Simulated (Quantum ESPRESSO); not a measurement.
# Bands by layer and vacuum level of the (100) face of LiPb (slab Li4Pb3), part 2 of 10

How far below the vacuum do the levels of the (100) face of LiPb (slab Li4Pb3) lie, and where along the normal do they sit?

Quantum ESPRESSO 7.5; DFT, PBEsol, plane waves, ultrasoft GBRV pseudopotentials, scalar-relativistic (the session's first sound run).

So far. Step 2 (The crystal that the slab is cut from): The run ends at a pressure of -1.19 GPa.

## Step 3: Relaxation

System of this step: Li4Pb3. The cell holds 7 atoms: 4 Li and 3 Pb. Its edges and angles: a = 3.542 Å, b = 3.542 Å, c = 23.626 Å, α = 90.0°, β = 90.0°, γ = 90.0°. It derives from LiPb. How the cell was made: not stoichiometric; both faces alike. Regions: L1, 1 atom (1 Li); L2, 1 atom (1 Pb); L3, 1 atom (1 Li); mid, 1 atom (1 Pb); rest, 3 atoms (2 Li and 1 Pb). Vacuum lies along c.

Levels and vacuum steps follow bond lengths, so the atoms are relaxed first. 3 atoms are held to stand for the bulk.

Input file relax.in:

```
&control
  calculation = 'relax'
  prefix = 'pes'
  outdir = './tmp'
  pseudo_dir = './pp'
  tprnfor = .true.
  nstep = 45
  forc_conv_thr = 0.00117
/
&system
  ibrav = 0
  nat = 7
  ntyp = 2
  ecutwfc = 40.0
  ecutrho = 200.0
  occupations = 'smearing'
  nbnd = 35
  smearing = 'fd'
  degauss = 0.00367
/
&electrons
  conv_thr = 4.2e-08
  mixing_beta = 0.3
  electron_maxstep = 120
  mixing_mode = 'local-TF'
/
&ions
/
ATOMIC_SPECIES
Li 6.9400 li_pbesol_v1.4.uspp.F.UPF
Pb 207.2000 pb_pbesol_v1.uspp.F.UPF
CELL_PARAMETERS angstrom
 3.541842756 0.000000000 0.000000000
 0.000000000 3.541842756 0.000000000
 0.000000000 0.000000000 23.625528269
ATOMIC_POSITIONS crystal
Li 0.500000000 0.500000000 0.724873877
Pb 1.000000000 1.000000000 0.649915918
Li 0.500000000 0.500000000 0.574957959 0 0 0
Pb 1.000000000 1.000000000 0.500000000 0 0 0
Li 0.500000000 0.500000000 0.425042041 0 0 0
Pb 1.000000000 1.000000000 0.350084082
Li 0.500000000 0.500000000 0.275126123
K_POINTS automatic
8 8 1 0 0 0
```

Started as:

```sh
$ OMP_NUM_THREADS=1 mpirun -n 4 pw.x -nk 4 -in relax.in > relax.out
```

What it wrote:

```text
[banner, memory and clock lines left out]
Program PWSCF v.7.5 starts

          URL

     Message from routine setup:
     using ibrav=0 with symmetry is DISCOURAGED, use correct ibrav instead

     G-vector sticks info

     bravais-lattice index     =            0
     lattice parameter (alat)  =       6.6931  a.u.
     unit-cell volume          =    2000.0308 (a.u.)^3
     number of atoms/cell      =            7
     number of atomic types    =            2
     number of electrons       =        54.00
     number of Kohn-Sham states=           35
     kinetic-energy cutoff     =      40.0000  Ry
     charge density cutoff     =     200.0000  Ry
     scf convergence threshold =      4.2E-08
     mixing beta               =       0.3000
     number of iterations used =            8  local-TF  mixing
     energy convergence thresh.=      1.0E-04
     force convergence thresh. =      1.2E-03
     Exchange-correlation= SLA  PW   PSX  PSC
                           (   1   4  10   8   0   0   0)
     nstep                     =           45

     celldm(1)=   6.693113  celldm(2)=   0.000000  celldm(3)=   0.000000
     celldm(4)=   0.000000  celldm(5)=   0.000000  celldm(6)=   0.000000

     crystal axes: (cart. coord. in units of alat)
               a(1) = (   1.000000   0.000000   0.000000 )
               a(2) = (   0.000000   1.000000   0.000000 )
               a(3) = (   0.000000   0.000000   6.670406 )

     reciprocal axes: (cart. coord. in units 2 pi/alat)
               b(1) = (  1.000000  0.000000  0.000000 )
               b(2) = (  0.000000  1.000000  0.000000 )
               b(3) = (  0.000000  0.000000  0.149916 )

     PseudoPot. # 1 for Li read from file:
     ./pp/li_pbesol_v1.4.uspp.F.UPF
     Pseudo is Ultrasoft, Zval =  3.0
     Generated by new atomic code, or converted to UPF format
     Using radial grid of  751 points,  5 beta functions with:
                l(1) =   0
                l(2) =   0
                l(3) =   0
                l(4) =   1
                l(5) =   1
     Q(r) pseudized with 10 coefficients,  rinner =    1.150   1.150   1.150

     PseudoPot. # 2 for Pb read from file:
     ./pp/pb_pbesol_v1.uspp.F.UPF
     Pseudo is Ultrasoft + core correction, Zval = 14.0
     Generated by new atomic code, or converted to UPF format
     Using radial grid of  899 points,  6 beta functions with:
                l(1) =   0
                l(2) =   0
                l(3) =   1
                l(4) =   1
                l(5) =   2
                l(6) =   2
     Q(r) pseudized with  6 coefficients,  rinner =    1.000   1.000   1.000
                                                       1.000   1.000

     atomic species   valence    mass     pseudopotential
     Li                3.00     6.94000     Li( 1.00)
     Pb               14.00   207.20000     Pb( 1.00)

     16 Sym. Ops., with inversion, found

   Cartesian axes

     site n.     atom                  positions (alat units)
         1        Li     tau(   1) = (   0.5000000   0.5000000   4.8352029  )
         2        Pb     tau(   2) = (   1.0000000   1.0000000   4.3352029  )
         3        Li     tau(   3) = (   0.5000000   0.5000000   3.8352029  )
         4        Pb     tau(   4) = (   1.0000000   1.0000000   3.3352029  )
         5        Li     tau(   5) = (   0.5000000   0.5000000   2.8352029  )
         6        Pb     tau(   6) = (   1.0000000   1.0000000   2.3352029  )
         7        Li     tau(   7) = (   0.5000000   0.5000000   1.8352029  )

     number of k points=    15  Fermi-Dirac smearing, width (Ry)=  0.0037
                       cart. coord. in units 2pi/alat
        k(    1) = (   0.0000000   0.0000000   0.0000000), wk =   0.0312500
        k(    2) = (   0.0000000   0.1250000   0.0000000), wk =   0.1250000
        k(    3) = (   0.0000000   0.2500000   0.0000000), wk =   0.1250000
        k(    4) = (   0.0000000   0.3750000   0.0000000), wk =   0.1250000
        k(    5) = (   0.0000000  -0.5000000   0.0000000), wk =   0.0625000
        k(    6) = (   0.1250000   0.1250000   0.0000000), wk =   0.1250000
        k(    7) = (   0.1250000   0.2500000   0.0000000), wk =   0.2500000
        k(    8) = (   0.1250000   0.3750000   0.0000000), wk =   0.2500000
        k(    9) = (   0.1250000  -0.5000000   0.0000000), wk =   0.1250000
        k(   10) = (   0.2500000   0.2500000   0.0000000), wk =   0.1250000
        k(   11) = (   0.2500000   0.3750000   0.0000000), wk =   0.2500000
        k(   12) = (   0.2500000  -0.5000000   0.0000000), wk =   0.1250000
        k(   13) = (   0.3750000   0.3750000   0.0000000), wk =   0.1250000
        k(   14) = (   0.3750000  -0.5000000   0.0000000), wk =   0.1250000
        k(   15) = (  -0.5000000  -0.5000000   0.0000000), wk =   0.0312500

     Dense  grid:    95453 G-vectors     FFT dimensions: (  32,  32, 216)

     Smooth grid:    68419 G-vectors     FFT dimensions: (  27,  27, 180)

     Check: negative core charge=   -0.000007

     Initial potential from superposition of free atoms

     starting charge      52.1904, renormalised to      54.0000

     negative rho (up, down):  4.871E-02 0.000E+00
     Starting wfcs are   47 randomized atomic wfcs

     per-process dynamical memory:    89.8 Mb

     Self-consistent Calculation

     iteration #  1     ecut=    40.00 Ry     beta= 0.30
     Davidson diagonalization with overlap
     ethr =  1.00E-02,  avg # of iterations =  7.5

     negative rho (up, down):  7.183E-02 0.000E+00

     total energy              =    -549.88821238 Ry
     estimated scf accuracy    <      23.95651943 Ry

     iteration #  2     ecut=    40.00 Ry     beta= 0.30
     Davidson diagonalization with overlap
     ethr =  1.00E-02,  avg # of iterations =  1.0

     negative rho (up, down):  1.146E-01 0.000E+00

     total energy              =    -548.32873101 Ry
     estimated scf accuracy    <      14.04683029 Ry

     iteration #  3     ecut=    40.00 Ry     beta= 0.30
     Davidson diagonalization with overlap
     ethr =  1.00E-02,  avg # of iterations =  2.1

     negative rho (up, down):  8.629E-02 0.000E+00

     total energy              =    -549.24257355 Ry
     estimated scf accuracy    <       0.13723011 Ry

     iteration #  4     ecut=    40.00 Ry     beta= 0.30
     Davidson diagonalization with overlap
     ethr =  2.54E-04,  avg # of iterations =  9.3

     negative rho (up, down):  5.730E-02 0.000E+00

     total energy              =    -549.24064681 Ry
     estimated scf accuracy    <       0.11130365 Ry

     iteration #  5     ecut=    40.00 Ry     beta= 0.30
[...]
energy             new  =    -549.2421219894 Ry

     CASE: energy            _new < energy            _old

     new trust radius        =       0.0129731972 bohr
     new conv_thr            =       0.0000000005 Ry

ATOMIC_POSITIONS (crystal)
Li               0.5000000000        0.5000000000        0.7175941620
Pb               1.0000000000        1.0000000000        0.6527083300
Li               0.5000000000        0.5000000000        0.5749579590    0   0   0
Pb               1.0000000000        1.0000000000        0.5000000000    0   0   0
Li               0.5000000000        0.5000000000        0.4250420410    0   0   0
Pb               1.0000000000        1.0000000000        0.3472916700
Li               0.5000000000        0.5000000000        0.2824058380

     XML data file
     NEW-OLD atomic charge density approx. for the potential

     Check: negative core charge=   -0.000007

[...]
per-process dynamical memory:   111.7 Mb

     Self-consistent Calculation

[...]
total energy              =    -549.24229643 Ry
[...]
total energy              =    -549.24229668 Ry
     estimated scf accuracy    <       0.00000039 Ry

     iteration #  7     ecut=    40.00 Ry     beta= 0.30
     Davidson diagonalization with overlap
     ethr =  7.21E-10,  avg # of iterations =  3.3

[...]
total energy              =    -549.24229688 Ry
     estimated scf accuracy    <       0.00000027 Ry

     iteration #  8     ecut=    40.00 Ry     beta= 0.30
     Davidson diagonalization with overlap
     ethr =  5.09E-10,  avg # of iterations =  3.0

[...]
total energy              =    -549.24229692 Ry
     estimated scf accuracy    <       0.00000002 Ry

     iteration #  9     ecut=    40.00 Ry     beta= 0.30
     Davidson diagonalization with overlap
     ethr =  4.06E-11,  avg # of iterations =  8.5

     negative rho (up, down):  4.738E-02 0.000E+00

     total energy              =    -549.24229690 Ry
     estimated scf accuracy    <       0.00000001 Ry

     iteration # 10     ecut=    40.00 Ry     beta= 0.30
     Davidson diagonalization with overlap
     ethr =  2.19E-11,  avg # of iterations =  4.1

     negative rho (up, down):  4.739E-02 0.000E+00

     total energy              =    -549.24229690 Ry
     estimated scf accuracy    <          6.7E-10 Ry

     iteration # 11     ecut=    40.00 Ry     beta= 0.30
     Davidson diagonalization with overlap
     ethr =  1.25E-12,  avg # of iterations = 13.7

     negative rho (up, down):  4.739E-02 0.000E+00

     total energy              =    -549.24229691 Ry
     estimated scf accuracy    <          5.6E-10 Ry

     iteration # 12     ecut=    40.00 Ry     beta= 0.30
     Davidson diagonalization with overlap
     ethr =  1.04E-12,  avg # of iterations =  2.3

     negative rho (up, down):  4.739E-02 0.000E+00

     End of self-consistent calculation

[...]
k = 0.0000 0.2500 0.0000 (  8553 PWs)   bands (ev):

[...]
k = 0.0000 0.3750 0.0000 (  8542 PWs)   bands (ev):

[...]
k = 0.0000-0.5000 0.0000 (  8514 PWs)   bands (ev):

[...]
k = 0.1250 0.1250 0.0000 (  8557 PWs)   bands (ev):

[...]
k = 0.1250 0.2500 0.0000 (  8548 PWs)   bands (ev):

[...]
k = 0.1250 0.3750 0.0000 (  8543 PWs)   bands (ev):

[...]
5.8511   6.0398   6.5896

          k = 0.1250-0.5000 0.0000 (  8530 PWs)   bands (ev):

[...]
6.0450   6.4706   6.7804

          k = 0.2500 0.2500 0.0000 (  8510 PWs)   bands (ev):

[...]
5.5452   6.4531   6.4856

          k = 0.2500 0.3750 0.0000 (  8523 PWs)   bands (ev):

[...]
5.4371   6.3547   6.5714

          k = 0.2500-0.5000 0.0000 (  8530 PWs)   bands (ev):

[...]
5.1261   5.9989   6.5381

          k = 0.3750 0.3750 0.0000 (  8538 PWs)   bands (ev):

[...]
5.6967   6.1273   6.1834

          k = 0.3750-0.5000 0.0000 (  8578 PWs)   bands (ev):

   -44.0742 -44.0742 -43.4932 -43.4926 -14.2565 -14.2387 -14.2243 -14.1691
   -14.1690 -14.1541 -14.1069 -14.0998 -14.0928 -14.0863 -14.0034 -13.9846
   -13.9519 -13.9026 -13.9011  -4.9432  -4.4659  -3.9561  -0.2514   0.2205
     0.8260   0.8816   1.3347   2.0221   2.0614   3.6198   5.0401   5.2655
     5.3530   5.3858   5.5706

          k =-0.5000-0.5000 0.0000 (  8580 PWs)   bands (ev):

   -44.0741 -44.0741 -43.4930 -43.4924 -14.2709 -14.2374 -14.2374 -14.1838
   -14.1837 -14.1446 -14.1056 -14.1056 -14.0985 -14.0985 -13.9750 -13.9730
   -13.9392 -13.8762 -13.8762  -4.5569  -4.0811  -3.5916  -0.0060  -0.0060
     0.5082   0.5082   1.2739   1.2739   2.6347   4.2706   4.8073   4.8869
     4.9761   5.1520   5.1520

     the Fermi energy is     2.4228 ev

!    total energy              =    -549.24229690 Ry
     estimated scf accuracy    <          9.2E-11 Ry
     smearing contrib. (-TS)   =      -0.00172679 Ry
     internal energy E=F+TS    =    -549.24057012 Ry

     The total energy is F=E-TS. E is the sum of the following terms:
     one-electron contribution =   -1873.81744932 Ry
     hartree contribution      =     951.93382694 Ry
     xc contribution           =    -202.37942840 Ry
     ewald contribution        =     575.02248066 Ry

     convergence has been achieved in  12 iterations

     negative rho (up, down):  4.739E-02 0.000E+00

     Forces acting on atoms (cartesian axes, Ry/au):

     atom    1 type  1   force =     0.00000000    0.00000000   -0.00221944
     atom    2 type  2   force =     0.00000000    0.00000000   -0.00507356
     atom    3 type  1   force =     0.00000000    0.00000000    0.00408509
     atom    4 type  2   force =     0.00000000    0.00000000    0.00000000
     atom    5 type  1   force =     0.00000000    0.00000000   -0.00408509
     atom    6 type  2   force =     0.00000000    0.00000000    0.00507356
     atom    7 type  1   force =     0.00000000    0.00000000    0.00221944

     Total force =     0.007832     Total SCF correction =     0.000041
     Energy error            =      1.7E-04 Ry
     Gradient error          =      5.1E-03 Ry/Bohr

     number of scf cycles    =  12
     number of bfgs steps    =  11

     energy             old  =    -549.2421219894 Ry
     energy             new  =    -549.2422969035 Ry

     CASE: energy            _new < energy            _old

     new trust radius        =       0.0194597958 bohr
     new conv_thr            =       0.0000000007 Ry

ATOMIC_POSITIONS (crystal)
Li               0.5000000000        0.5000000000        0.7171582911
Pb               1.0000000000        1.0000000000        0.6523440131
Li               0.5000000000        0.5000000000        0.5749579590    0   0   0
Pb               1.0000000000        1.0000000000        0.5000000000    0   0   0
Li               0.5000000000        0.5000000000        0.4250420410    0   0   0
Pb               1.0000000000        1.0000000000        0.3476559869
Li               0.5000000000        0.5000000000        0.2828417089

     XML data file
     NEW-OLD atomic charge density approx. for the potential

     Check: negative core charge=   -0.000007

     negative rho (up, down):  4.845E-02 0.000E+00

     per-process dynamical memory:   111.7 Mb

     Self-consistent Calculation

     iteration #  1     ecut=    40.00 Ry     beta= 0.30
     Davidson diagonalization with overlap
     ethr =  1.00E-06,  avg # of iterations =  8.5

     negative rho (up, down):  4.841E-02 0.000E+00

     total energy              =    -549.24257084 Ry
     estimated scf accuracy    <       0.00057880 Ry

     iteration #  2     ecut=    40.00 Ry     beta= 0.30
     Davidson diagonalization with overlap
     ethr =  1.07E-06,  avg # of iterations =  1.0

     negative rho (up, down):  4.821E-02 0.000E+00
```

Elapsed: 7.7 min, on 4 MPI ranks of Intel Xeon Platinum 8488C (Sapphire Rapids), shared host; 31 min of CPU time.

The steps of the relaxation:

| step | energy less that of the first step (eV) | largest force (eV/Å) |
| --- | --- | --- |
| 1 | 0.0000 | 0.3154 |
| 2 | -0.0057 | 0.3062 |
| 3 | -0.0117 | 0.2954 |
| 4 | -0.0200 | 0.2794 |
| 5 | -0.0310 | 0.2550 |
| 6 | -0.0446 | 0.2175 |
| 7 | -0.0588 | 0.1582 |
| 8 | -0.0670 | 0.1456 |
| 9 | -0.0680 | 0.1418 |
| 10 | -0.0690 | 0.1386 |
| 11 | -0.0705 | 0.1365 |
| 12 | -0.0729 | 0.1304 |
| 13 | -0.0762 | 0.1237 |
| 14 | -0.0809 | 0.1074 |
| 15 | -0.0866 | 0.0884 |
| 16 | -0.0931 | 0.0539 |
| 17 | -0.0972 | 0.0233 |
| 18 | -0.0972 | 0.0298 |

The atoms that moved most (Å):

| atom | dx | dy | dz | length |
| --- | --- | --- | --- | --- |
| Li1 | 0.000 | 0.000 | -0.316 | 0.316 |
| Li7 | 0.000 | 0.000 | 0.316 | 0.316 |
| Pb2 | 0.000 | 0.000 | -0.055 | 0.055 |
| Pb6 | 0.000 | 0.000 | 0.055 | 0.055 |

Final coordinates:

```cif
data_structure
_symmetry_space_group_name_H-M 'P 1'
_symmetry_Int_Tables_number 1
_cell_length_a 3.5418
_cell_length_b 3.5418
_cell_length_c 23.6255
_cell_angle_alpha 90.000
_cell_angle_beta 90.000
_cell_angle_gamma 90.000
_cell_volume 296.37
loop_
_atom_site_label
_atom_site_type_symbol
_atom_site_fract_x
_atom_site_fract_y
_atom_site_fract_z
_atom_site_occupancy
Li1 Li 0.50000 0.50000 0.71149 1
Pb2 Pb 0.00000 0.00000 0.64759 1
Li3 Li 0.50000 0.50000 0.57496 1
Pb4 Pb 0.00000 0.00000 0.50000 1
Li5 Li 0.50000 0.50000 0.42504 1
Pb6 Pb 0.00000 0.00000 0.35241 1
Li7 Li 0.50000 0.50000 0.28851 1
```

Numbers from this step:

* free energy: -7472.8465 eV
* Fermi energy: 2.387 eV

The relaxation ends 14 meV an atom lower, with a reported largest force of 0.030 eV/Å.

(Continued in part 3 of 10.)

[Logs are printed without paths, hosts, clocks, repeated set-up lines and the standing remarks that a program may print on its own settings, such as how far it seeks lower states.]

[Hosts, paths, dates, database ids (printed as entryN), source tags and the programs' standing remarks are cut or masked in the printed files.]

[Maps of the electrostatic potential energy from the unnamed code leave out the sawtooth potential of an applied field or a dipole correction, so their vacuum need not be flat; work functions include it.]
